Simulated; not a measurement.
# AlPO4 (P3_121): S_O, q = +1, part 2 of 3

Aim: the structure, spin and electronic states of S_O in AlPO4 (P3_121) with charge +1. The model is a cell of 72 host atoms with 1 O taken out and 1 S put in.

Plane-wave PAW DFT, PBEsol and LDA; relaxation and single points of a defect supercell at fixed charge in a uniform background.

So far: The starting structure; Relaxation, PBEsol.

## (2) Relaxation, PBEsol (continued)

Level of this step: plane-wave PAW DFT, PBEsol; relaxation of all atoms of a defect supercell at fixed charge in a uniform background.

Relaxation path:

| step | energy less that of the first step (eV) | largest force component (eV/Å) |
| --- | --- | --- |
| 1 | 0.0000 | 24.8054 |
| 2 | -7.9504 | 6.6258 |
| 3 | -10.6766 | 2.1948 |
| 4 | -11.3366 | 0.7616 |
| 5 | -11.4509 | 0.4580 |
| 6 | -11.5842 | 0.1466 |
| 7 | -11.5912 | 0.0624 |
| 8 | -11.5935 | 0.0537 |
| 9 | -11.5957 | 0.0239 |
| 10 | -11.5961 | 0.0163 |

The atoms that moved most (Å, from the sites as typed, ahead of the random displacement, the mean shift of all atoms taken out):

| atom | dx | dy | dz | length |
| --- | --- | --- | --- | --- |
| S8 | 0.444 | 0.471 | 0.113 | 0.656 |
| O10 | 0.147 | -0.423 | 0.046 | 0.450 |
| Al19 | -0.216 | 0.131 | -0.224 | 0.338 |
| Al38 | 0.180 | -0.169 | 0.117 | 0.273 |
| O35 | -0.199 | -0.026 | 0.167 | 0.261 |
| O14 | 0.154 | -0.127 | 0.163 | 0.257 |
| P6 | 0.134 | -0.197 | 0.088 | 0.254 |
| O29 | -0.142 | 0.052 | -0.179 | 0.235 |

The largest force component ends at 0.0163 eV/Å, within the tolerance of 0.02 eV/Å. The energy fell by 11.60 eV, counted from the randomly displaced start.

Neighbours of S8 at the end:

| atom | distance (Å) |
| --- | --- |
| P6 | 2.084 |
| Al19 | 2.328 |
| O10 | 2.783 |
| O18 | 2.917 |
| O13 | 2.973 |
| O67 | 2.988 |
| O31 | 3.014 |
| O29 | 3.060 |
| O28 | 3.068 |
| O32 | 3.100 |

## (3) Single point on the relaxed structure

Defect states can disperse in a cell of this size, so the energy is taken again at a 2×2×2 shifted mesh, on the relaxed structure. This run also reports how far each state near the gap is spread, and the spin density at the nuclei.

The sampling is now a 2×2×2 shifted mesh.

File qp1_M1.point/input.yaml:

```yaml
crystal:
  checkpoint: "../qp1_M1.relax_smeared.run"
  host: checkpoint
total_charge: 1
basis:
  ecutwfc: 420
  xc_grid: 2
hamiltonian:
  xc: pbesol
kpoints:
  mp_grid: { grid: [2, 2, 2], shift: [0.5, 0.5, 0.5] }
magnetization:
  spin_polarized: true
  initial_magnetization: 1
  spin_locking: { lock_magnetization: hard }
scf:
  occupations: { method: fermi_dirac, width: 0.01 }
  max_iter: 60
output:
  forces: true
  eigenvalues: true
  charged_corrections:
    epsilon: [2.41, 2.41, 2.45]
    static_epsilon: 4.71
    defect_position: [0.29277, 0.421418, 0.449534]
  eigenstates: { localisation: true }
  populations: true
  efg: {}
  band_densities: [{ bands: [v1, v1] }, { bands: [c1, c1] }]
  write_density: true
  write_potential: true
  volumetric_format: npy
checkpoint:
  read: "../qp1_M1.relax_smeared.run"
  write: "../qp1_M1.point.run"
  compress: false
  write_wavefunctions: false
  write_every: 100000
```

Started as:

```sh
$ dft run input.yaml --threads 4 --pin off --max-ram 7536MiB --backend cpu --events-out ev --progress --plain --runs-dir out
```

Numbers of over 12 decimals in the logs are rounded to 6 here.

The log of the run:

```text
[...]
crystal.checkpoint: the structure is that of <dir>, a `relax` run, at its step 10: its result, under pbesol at a charge of 1 e; 72 atoms read, 0 with a starting moment; crystal.structure_sha256 for this input is
[...]
Crystal: 72 atoms, lattice volume = 946.487 Å³
Basis set: ecut = 420 eV, 18493 PW (Γ), exchange–correlation on 144×144×150 points (8 copies of the dense FFT grid, shifted against one another)
Bands: 264, of which v1, the nominal top of the filled ones, is band 192 counted from 1 (191 counted from 0)
Symmetry: 1 space group operations
[...]
k-points: 4 of 8 (time reversal used)
[...]
Stability of the state it starts from, as read at its close in the collinear treatment: not read negative (Ritz values of 1 − χ₀K, real part plus size of imaginary part, from 1.0 to 1.3, by its mixing steps under no symmetry); [...]
Starting moments: Σ|m| = 1 μB on 72 of 72 sites; this step starts from the density that it was given
[...]
iter 1 solved again at ethr=8.07e-7 eV; its pass at ethr=3.10e-3 eV (dr2=3.09e-3 eV) is discarded
[...]
SCF iter   7: F=-42491.608295 eV  HF=-42491.608295 eV  |F-HF|=5.68e-10  |Δ(HF+E_count)|=   7.79e-9  Δρ=3.39e-7 (↑3.32e-7 ↓3.39e-7)  dr2=3.21e-9  dr2_m=8.41e-11  M=1.000 μB ∫|m|=1.090 μB  ethr=4.31e-12  ⟨swp⟩=8.0  Hψ=10644  notcnv=0
SCF 1 converged in 7 iterations: F = -42491.608295 eV  dr2 = 3.21e-9
[...]
SCF converged after 7 iterations
[...]
Magnetization: 1.0000 μB (192.0000 up, 191.0000 down)
Absolute magnetization: 1.0899 μB (∫|ρ↑−ρ↓|, with the PAW one-centre terms)
[...]
Per-site moments (μB) at R_I (Å): [(-6.50868051956561e-5, 0.715420), (-6.57640001166431e-5, 0.714524), (1.7287935173044853e-5, 0.720110), [... 69 left out ...]
Free energy (F): -42491.608295 eV
[...]
Internal energy: -42491.608295 eV  (E = F + TS)
E sigma→0 (E₀):  -42491.608295 eV
Fermi energy:    2.519562 (↑ 5.117129, ↓ 2.517549) eV
[...]
--- Forces (eV/Å), atoms counted from 1 ---
  atom   1  Al     0.00262241    -0.00127991     0.00045510
  atom   2  Al    -0.00160372    -0.00240116     0.01723097
  [... 3 atoms left out ...]
  atom   6  P      0.00398052     0.01233570     0.00254401
  [... 1 atom left out ...]
  atom   8  S     -0.00300589    -0.00789055    -0.00035244
  [... 1 atom left out ...]
  atom  10  O      0.00916731    -0.00612225     0.00761338
  [... 2 atoms left out ...]
  atom  13  O     -0.00042704    -0.00231391    -0.00079416
  [... 2 atoms left out ...]
  atom  16  O     -0.00675787     0.00275736     0.00495021
  [... 1 atom left out ...]
  atom  18  O     -0.00004515     0.00042793    -0.00399180
  atom  19  Al     0.00590747    -0.00146073     0.00158833
  [... 9 atoms left out ...]
  atom  29  O      0.00509284     0.01310924     0.00000093
  [... 1 atom left out ...]
  atom  31  O     -0.00326196    -0.00214811    -0.00488369
  atom  32  O      0.00622833     0.00375968    -0.00233086
  [... 40 atoms left out ...]
  max |Σ_I F_I| component: 1.76e-5 eV/Å
--- PAW observables at the nuclei: V_zz in 10²¹ V/m², potentials from the cell's mean, atoms counted from 1 ---
  [... 10 lines on atoms farther from the defect left out ...]
  atom   6  P  V_zz =    +2.590189   η = 0.1772   by run symmetry: allowed
            electrostatic potential = -1486.773315 V   contact ρ = 15950.424542 e/Å³   contact ρ_s (e/Å³): all electrons -0.183481, valence -0.180107
  [... 2 lines on atoms farther from the defect left out ...]
  atom   8  S  V_zz =   -18.308770   η = 0.5630   by run symmetry: allowed
[...]
atom  10  O  V_zz =    +9.954329   η = 0.1768   by run symmetry: allowed
[...]
atom  13  O  V_zz =    +9.582671   η = 0.1503   by run symmetry: allowed
[...]
atom  16  O  V_zz =   +10.389602   η = 0.1684   by run symmetry: allowed
[...]
atom  18  O  V_zz =    +9.733234   η = 0.4501   by run symmetry: allowed
[...]
atom  19  Al V_zz =    +3.990706   η = 0.4198   by run symmetry: allowed
[...]
atom  29  O  V_zz =    +9.794263   η = 0.0762   by run symmetry: allowed
[...]
atom  31  O  V_zz =   +10.429306   η = 0.1549   by run symmetry: allowed
[...]
atom  32  O  V_zz =   +10.142002   η = 0.2824   by run symmetry: allowed
[...]
--- Charged-cell corrections in eV (Makov–Payne, q = +1.000 e, ε = [2.410, 2.410, 2.450] of the electrons, 4.710 with the ions) ---
[...]
E_corr1          = +0.857489  (monopole, q²α_M/2ε̄L, of the cell on which ε is isotropic)
  F Makov-Payne    = n/a  (the rows are of the electrons' constant alone; dft place-levels tells what screens the charge)
[...]
--- Band table (eV; the first three rows and the last of 8) ---
[...]
[... further k-points left out ...]
--- Löwdin populations: 72 sites ---
  site symbol       q [e]    m [muB]
     0     Al      1.6003    -0.0007
     1     Al      1.5994    -0.0013
  [... 3 atoms left out ...]
     5      P      3.0002    -0.0116
  [... 1 atom left out ...]
     7      S      5.9194     0.7262
  [... 1 atom left out ...]
     9      O      6.7573     0.0167
  [... 2 atoms left out ...]
    12      O      6.7440     0.0187
  [... 2 atoms left out ...]
    15      O      6.7854     0.0006
  [... 1 atom left out ...]
    17      O      6.7374     0.0536
    18     Al      1.7309    -0.0065
  [... 9 atoms left out ...]
    28      O      6.7754     0.0276
  [... 1 atom left out ...]
    30      O      6.7779     0.0251
    31      O      6.7786     0.0332
  [... 40 atoms left out ...]
  spilling = 0.014606 (of n_electrons = 383.000000)
--- Band densities, each state counted as filled ---
  window                                       electrons  max residual (eV)  cut levels
  bands: [v1, v1]                    1.000000 + 1.000000             3.1e-4           0
  bands: [c1, c1]                    1.000000 + 1.000000             2.0e-4           0
```

Run time: 3.3 min. Hardware: 4 threads of Arm Neoverse V1, shared host; peak memory 5 GiB.

The column dr2 measures how far the density is from self-consistency, as an energy; F and HF (Harris–Foulkes) agree once it is small.

Under PBEsol at a 2×2×2 shifted mesh the largest force component on this structure is 0.02 eV/Å.

From eigenstates.tsv, first k-point; energies on the run's zero. The participation number counts the atoms that a state is spread over, of 72; bands count from 0.

| spin | band | energy (eV) | occupation | participation | largest share on | share |
| --- | --- | --- | --- | --- | --- | --- |
| down | 185 | 2.036 | 1.00 | 31.4 | O71 | 0.07 |
| down | 186 | 2.071 | 1.00 | 33.3 | O17 | 0.07 |
| down | 187 | 2.100 | 1.00 | 32.6 | O66 | 0.07 |
| down | 188 | 2.153 | 1.00 | 29.0 | O15 | 0.07 |
| down | 189 | 2.170 | 1.00 | 25.0 | O53 | 0.10 |
| down | 190 | 2.200 | 1.00 | 31.7 | S8 | 0.09 |
| down | 191 | 2.832 | 0.00 | 2.5 | S8 | 0.62 |
| down | 192 | 8.284 | 0.00 | 5.2 | S8 | 0.36 |
| down | 193 | 8.652 | 0.00 | 58.8 | Al19 | 0.04 |
| down | 194 | 9.241 | 0.00 | 44.0 | Al19 | 0.07 |
| down | 195 | 9.311 | 0.00 | 48.5 | O13 | 0.05 |
| up | 186 | 2.030 | 1.00 | 34.2 | O35 | 0.07 |
| up | 187 | 2.078 | 1.00 | 35.5 | O66 | 0.06 |
| up | 188 | 2.111 | 1.00 | 34.6 | O69 | 0.06 |
| up | 189 | 2.146 | 1.00 | 29.6 | O15 | 0.07 |
| up | 190 | 2.172 | 1.00 | 31.9 | O71 | 0.07 |
| up | 191 | 2.192 | 1.00 | 20.8 | O53 | 0.13 |
| up | 192 | 8.108 | 0.00 | 4.8 | S8 | 0.37 |
| up | 193 | 8.637 | 0.00 | 59.5 | Al19 | 0.05 |
| up | 194 | 9.214 | 0.00 | 39.6 | Al19 | 0.09 |
| up | 195 | 9.297 | 0.00 | 47.9 | O13 | 0.05 |
| up | 196 | 9.436 | 0.00 | 56.9 | O27 | 0.03 |

Under PBEsol at the first k-point of a 2×2×2 shifted mesh, the highest filled state is spin down, spread over 32 of 72 atoms, and the lowest empty one, 0.63 eV above it, is spin down, spread over 2 of 72 atoms.

Löwdin populations of the atoms near the centre, and their excess over far atoms of the same element, which can also hold differences between inequivalent host sites (the log counts sites from 0):

| atom | distance from the centre (Å) | electrons | excess |
| --- | --- | --- | --- |
| S8 | 0.66 | 5.919 | - |
| P6 | 1.79 | 3.000 | 0.229 |
| Al19 | 2.08 | 1.731 | 0.131 |
| O13 | 2.53 | 6.744 | -0.038 |
| O18 | 2.54 | 6.737 | -0.045 |
| O10 | 2.83 | 6.757 | -0.025 |
| O16 | 2.87 | 6.785 | 0.003 |
| O31 | 2.91 | 6.778 | -0.004 |

The largest moments in the atoms' spheres: S8 0.36, O18 0.04, O67 0.03, O32 0.03, O29 0.02, O31 0.02 μB.

Contact couplings A = (2/3) μ0 ge μB gN μN ρs / (2S h), for each element's most abundant magnetic isotope:

| atom | isotope | distance from the centre (Å) | contact spin density (e/Å³) | A (MHz) |
| --- | --- | --- | --- | --- |
| P6 | 31P | 1.79 | -0.183 | -49.2 |
| S8 | 33S | 0.66 | 0.330 | 16.8 |
| Al19 | 27Al | 2.08 | -0.0903 | -15.6 |
| O32 | 17O | 3.31 | 0.120 | -10.8 |
| O67 | 17O | 3.58 | 0.115 | -10.3 |
| P60 | 31P | 4.29 | -0.0183 | -4.9 |
| O52 | 17O | 3.58 | 0.0543 | -4.9 |
| P59 | 31P | 4.25 | -0.0138 | -3.7 |
| O29 | 17O | 3.08 | 0.0347 | -3.1 |
| P24 | 31P | 3.67 | -0.00820 | -2.2 |

Spin density in the bc plane at fractional x = 0.293, through the centre, with atoms of Al and P and O within 0.45 Å of it.

Values in e/Å³, 13 rows by 16 columns, each cell a mean:
```
 0.00  0.00  0.00  0.00  0.00  0.00  0.00  0.00  0.00  0.00  0.00  0.00  0.00  0.00  0.00  0.00
 0.00  0.00  0.00  0.00  0.00  0.00  0.00  0.00  0.00  0.00  0.00  0.00  0.00  0.00  0.00  0.00
 0.00  0.00  0.00  0.00  0.00  0.00  0.00  0.00  0.00  0.00  0.00  0.00  0.00  0.00  0.00  0.00
 0.00  0.00  0.00  0.00  0.00  0.00  0.00  0.00  0.01  0.00  0.00  0.00  0.00  0.00  0.00  0.00
 0.00  0.00  0.00  0.00  0.00  0.00  0.00  0.00  0.00  0.00  0.00  0.00  0.00  0.00  0.00  0.00
 0.00  0.00  0.00  0.00  0.00  0.00  0.03  0.06  0.03  0.00  0.00  0.00  0.00  0.00  0.00  0.00
 0.00  0.00  0.00  0.00  0.00 -0.01  0.07  0.23  0.10  0.01  0.00  0.00  0.00  0.00  0.00  0.00
 0.00  0.00  0.00  0.00  0.00  0.01  0.01  0.02  0.02  0.00  0.00  0.00  0.00  0.00  0.00  0.00
 0.00  0.00  0.00  0.00  0.00  0.00  0.01  0.00  0.00  0.00  0.00  0.00  0.00  0.00  0.00  0.00
 0.00  0.00  0.00  0.00  0.00  0.00  0.00  0.00  0.00  0.00  0.00  0.00  0.00  0.00  0.00  0.00
 0.00  0.00  0.00  0.00  0.00  0.00  0.00  0.00  0.00  0.01  0.00  0.00  0.00  0.00  0.00  0.00
 0.00  0.00  0.00  0.00  0.00  0.00  0.00  0.00  0.00  0.00  0.00  0.00  0.00  0.00  0.00  0.00
 0.00  0.00  0.00  0.00  0.00  0.00  0.00  0.00  0.00  0.00  0.00  0.00  0.00  0.00  0.00  0.00
```
Columns run along b (10.0 Å), rows up along c (11.0 Å). Atoms in or near the plane, at fractional coordinates: Al at (0.27, 0.00), P at (0.24, 0.51), O at (0.44, 0.93), Al at (0.77, 0.00), P at (0.77, 0.50), O at (0.92, 0.45), O at (0.93, 0.95).

Electrostatic potential energy in the bc plane at fractional x = 0.293, through the centre, with atoms of Al and P and O within 0.45 Å of it. With pseudopotentials it is smooth inside the atoms' cores, unlike the true potential.

Values in eV, 13 rows by 16 columns, each cell a mean:
```
 -3   6   5  -5  -9  -9 -23 -33  -1   7   5  -4  -9  -7 -21 -36
-27 -12  -2   1   5   6  -4 -21 -26 -13  -1   3   6   6   3 -13
-29 -11   5   9  10   9   7  -6 -32 -17   4   9  10   9   7  -6
 -7   5   8   9  10  10   9   6 -17  -5   8   9  10  10   9   4
  9   9   8   7   7   8   9   9   8   8   9   8   8   8   9  10
 10   9   3 -16 -23  -4   5   6   8   8   7  -2 -18 -10   5   9
  8   8   0 -33 -41 -16 -12 -18   0   7   5 -17 -41 -33 -22 -15
 -2   2   3  -2  -4   2  -7 -12  -2   3   5   0  -7  -4 -22 -23
-13  -9   4   7   9   8   6   0 -11 -10   2   7   8   8   5  -6
 -8  -3   7   9   9   9   8   3  -8  -8   4   8   9   9   7   1
  2   4   8   9   9   9   9   8  -4  -4   7   8   9   9   9   8
 10   9   8   6   2   4   8   9   9   9   7   4   1   3   8  10
  9   9   6  -7  -8 -10   2   7  10   9   5  -7  -8 -10   0   2
```
Columns run along b (10.0 Å; values clipped at the 3rd and 97th percentile), rows up along c (11.0 Å). Atoms in or near the plane, at fractional coordinates: Al at (0.27, 0.00), P at (0.24, 0.51), O at (0.44, 0.93), Al at (0.77, 0.00), P at (0.77, 0.50), O at (0.92, 0.45), O at (0.93, 0.95).

(Part 2 of 3 ends here.)

[Logs are printed without paths, hosts, clocks, repeated set-up lines and the standing remarks that a program may print on its own settings, such as how far it seeks lower states.]

[Hosts, paths, dates, database ids (printed as entryN), source tags and the programs' standing remarks are cut or masked in the printed files.]

[A defect's name tells the site on which it was built; relaxed atoms can leave that site.]

[For some hosts the program warned that the k-mesh of the response run may be too coarse for force constants and the static dielectric constant; such warnings are not shown here.]
